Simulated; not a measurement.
# Where Zr_La puts its levels in the gap of LaOF (P4/nmm), part 2 of 2

Charge states of Zr_La in LaOF (P4/nmm), set against the band edges. Model: a cell of 24 host atoms with 1 La taken out and 1 Zr put in.

Place-levels on r2SCAN runs: charge-transition levels and formation energies with image-charge correction and potential alignment at the atomic sites.

So far. Step 6 (Placing the levels, r2SCAN, cutoff 380): Under r2SCAN the gap is 5.06 eV, (+1/0) 4.27 eV; the stage before (r2SCAN) gave a gap of 5.04 eV and levels within 0.01 eV of these.

### Step 7. place-levels, r2SCAN, cutoff 460

qp1.s2/input.yaml

```yaml
crystal:
  checkpoint: "../qp1.relax.run"
  host: checkpoint
total_charge: 1
basis:
  ecutwfc: 460
  xc_grid: 2
hamiltonian:
  xc: r2scan
kpoints:
  mp_grid: { grid: [2, 2, 2], shift: [0.5, 0.5, 0.5] }
scf:
  occupations: { method: fermi_dirac, width: 0.01 }
  max_iter: 100
output:
  forces: true
  eigenvalues: true
  charged_corrections:
    epsilon: [3.78, 3.78, 3.33]
    static_epsilon: [17.99, 17.99, 12.96]
    defect_position: [0.357853, 0.607853, 0.25]
checkpoint:
  write: "../qp1.s2.run"
  compress: false
  write_wavefunctions: false
  write_every: 100000
```

Run time: 18 s. Hardware: 4 threads of Arm Neoverse V1, shared host; peak memory 1.5 GiB; 70 s of CPU time.

levels.s2.yaml

```yaml
host:
  run: host.s2.run
  levels_from: { run: edges.s2.run }
states: [q0_M1.s2.run, qp1.s2.run]
geometry_from:
  q0_M1.s2.run: q0_M1.relax.run
  qp1.s2.run: qp1.relax.run
  host.s2.run: host.relax.run
```

The run is started by

```bash
> dft place-levels levels.s2.yaml -- --threads 4 --pin off --max-ram 13189MiB
```

Numbers of over 12 decimals in the logs are rounded to 6 here.

Log:

```text
(+1/0) 4.268 eV above the valence edge, 0.787 eV under the conduction edge
[...]
[... the lines on each state left out ...]
```

Run time: 0.15 s. Hardware: 4 threads.

Under r2SCAN the gap is 5.06 eV, (+1/0) 4.27 eV; the stage before (r2SCAN) gave a gap of 5.06 eV and levels within 0.00 eV of these.

### Step 8. place-levels, r2SCAN, cutoff 600

qp1.s3/input.yaml, as its differences from qp1.s2/input.yaml of step 7:

```diff
@@ -5,3 +5,3 @@
 basis:
-  ecutwfc: 460
+  ecutwfc: 600
   xc_grid: 2
@@ -22,3 +22,3 @@
 checkpoint:
-  write: "../qp1.s2.run"
+  write: "../qp1.s3.run"
   compress: false
```

It took 29 s on 4 threads; peak memory 2 GiB; 1.9 min of CPU time.

levels.s3.yaml

```yaml
host:
  run: host.s3.run
  levels_from: { run: edges.s3.run }
states: [q0_M1.s3.run, qp1.s3.run]
geometry_from:
  q0_M1.s3.run: q0_M1.relax.run
  qp1.s3.run: qp1.relax.run
  host.s3.run: host.relax.run
```

The run is started by

```bash
> dft place-levels levels.s3.yaml -- --threads 4 --pin off --max-ram 13189MiB
```

Log:

```text
(+1/0) 4.267 eV above the valence edge, 0.787 eV under the conduction edge
[...]
[... the lines on each state left out ...]
```

Run time: 0.14 s. Hardware: 4 threads.

Under r2SCAN the gap is 5.05 eV, (+1/0) 4.27 eV; the stage before (r2SCAN) gave a gap of 5.06 eV and levels within 0.00 eV of these.

### Step 9. place-levels, r2SCAN, cutoff 700

qp1.s4/input.yaml, as its differences from qp1.s3/input.yaml of step 8:

```diff
@@ -5,3 +5,3 @@
 basis:
-  ecutwfc: 600
+  ecutwfc: 700
   xc_grid: 2
@@ -22,3 +22,3 @@
 checkpoint:
-  write: "../qp1.s3.run"
+  write: "../qp1.s4.run"
   compress: false
```

Run time: 35 s. Hardware: 4 threads; peak memory 2.4 GiB; 2.2 min of CPU time.

levels.s4.yaml

```yaml
host:
  run: host.s4.run
  levels_from: { run: edges.s4.run }
states: [q0_M1.s4.run, qp1.s4.run]
geometry_from:
  q0_M1.s4.run: q0_M1.relax.run
  qp1.s4.run: qp1.relax.run
  host.s4.run: host.relax.run
```

The run is started by

```bash
> dft place-levels levels.s4.yaml -- --threads 4 --pin off --max-ram 13189MiB
```

Log:

```text
(+1/0) 4.267 eV above the valence edge, 0.787 eV under the conduction edge
[...]
[... the lines on each state left out ...]
```

Run time: 0.15 s. Hardware: 4 threads.

Under r2SCAN the gap is 5.05 eV, (+1/0) 4.27 eV; the stage before (r2SCAN) gave a gap of 5.05 eV and levels within 0.00 eV of these.

### Step 10. Levels against the band edges, r2SCAN, cutoff 800

qp1.s5/input.yaml, as its differences from qp1.s4/input.yaml of step 9:

```diff
@@ -5,3 +5,3 @@
 basis:
-  ecutwfc: 700
+  ecutwfc: 800
   xc_grid: 2
@@ -22,3 +22,3 @@
 checkpoint:
-  write: "../qp1.s4.run"
+  write: "../qp1.s5.run"
   compress: false
```

Run time: 42 s. Hardware: 4 threads; peak memory 2.9 GiB; 2.8 min of CPU time.

levels.s5.yaml

```yaml
host:
  run: host.s5.run
  levels_from: { run: edges.s5.run }
states: [q0_M1.s5.run, qp1.s5.run]
geometry_from:
  q0_M1.s5.run: q0_M1.relax.run
  qp1.s5.run: qp1.relax.run
  host.s5.run: host.relax.run
```

The run is started by

```bash
> dft place-levels levels.s5.yaml -- --threads 4 --pin off --max-ram 13189MiB
```

Log:

```text
(+1/0) 4.268 eV above the valence edge, 0.786 eV under the conduction edge
[...]
[... the lines on each state left out ...]
```

The job ended after 0.15 s (4 threads).

Under r2SCAN the gap is 5.05 eV, (+1/0) 4.27 eV; the stage before (r2SCAN) gave a gap of 5.05 eV and levels within 0.00 eV of these.

### Step 11. Side by side

Levels between neighbouring charges, in eV above each run's own valence top:

```tsv
	gap (eV)	(+1/0)	CPU time a state at this stage (restarts are quicker than cold starts)
r2SCAN, 2×2×2 shifted mesh	5.05	4.27	2.7 min
cutoff 300 eV	5.04	4.27	93 s
cutoff 380 eV	5.06	4.27	2.1 min
cutoff 460 eV	5.06	4.27	2.7 min
cutoff 600 eV	5.05	4.27	4.3 min
cutoff 700 eV	5.05	4.27	5.2 min
cutoff 800 eV	5.05	4.27	6.1 min
```

Cost of the single points in the series (mean over the states), on Arm Neoverse V1, shared host:

```tsv
setting	threads	wall time	peak memory (GiB)	SCF cycles	plane waves
cutoff 300 eV	4	24 s	1.1	13	4605
cutoff 380 eV	4	33 s	1.4	13	6487
cutoff 460 eV	4	42 s	1.7	12	8673
cutoff 600 eV	4	66 s	2.4	13	12947
cutoff 700 eV	4	80 s	2.8	14	16353
cutoff 800 eV	4	94 s	3.4	13	19883
```

### Step 12. Outcome

```yaml
gap_of_the_host: 5.05 eV (r2SCAN)
level_plus_1_over_0: 4.27 eV above the valence top
lowest_of_the_charges_placed_just_above_the_valence_top_0p02_ev: +1
lowest_of_the_charges_placed_just_below_the_conduction_bottom_0p02_ev: 0
lowest_formation_energy_at_mid_gap_of_the_charges_run_elemental_references: 0.85 eV
```

**Reading.** Of the charges placed (0 and +1), the lowest changes at 4.27 eV (+1/0) above the valence top, in a gap of 5.05 eV. Charges above +1 and below 0 were not placed, so these runs say nothing of levels that involve them. States placed: +1 at 0 μB; 0 at 1 μB. Other spin states or structures, where not listed, weren't placed. Against the last setting (cutoff 800 eV) the levels differ by up to 0.01 eV at cutoff 300 eV, 0.00 eV at cutoff 380 eV, 0.00 eV at cutoff 460 eV, 0.00 eV at cutoff 600 eV, 0.00 eV at cutoff 700 eV; coarse members of the series are not the defect's levels. Zr is taken at its element; compounds, which aren't counted here, bound the chemical potentials and would shift these formation energies. Going from one point at (¼, ¼, ¼) to a 2×2×2 shifted mesh moves the levels that carry no band-filling term by up to 0.12 eV and formation energies against the elements by up to 0.24 eV. The program doubts the alignment of potentials for at least one state, a sign that the cell is small. Keep in mind: the images are only 8.2 Å apart; r2SCAN makes the gap too small and tends to spread out bound carriers; where a gas molecule sets a chemical potential or the host's formation energy, its binding is uncorrected; spin–orbit coupling, which can matter with heavy atoms, is left out; force components of up to 0.31 eV/Å remain in a run at the final settings.

[Logs are printed without paths, hosts, clocks, repeated set-up lines and the standing remarks that a program may print on its own settings, such as how far it seeks lower states.]

[Hosts, paths, dates, database ids (printed as entryN), source tags and the programs' standing remarks are cut or masked in the printed files.]

[Where a table of states has a column of steps, it counts the stored structures, which are thinned; the runs took as many ionic steps or more.]

[A defect's name tells the site on which it was built; relaxed atoms can leave that site.]

[For some hosts the program warned that the k-mesh of the response run may be too coarse for force constants and the static dielectric constant; such warnings are not shown here.]
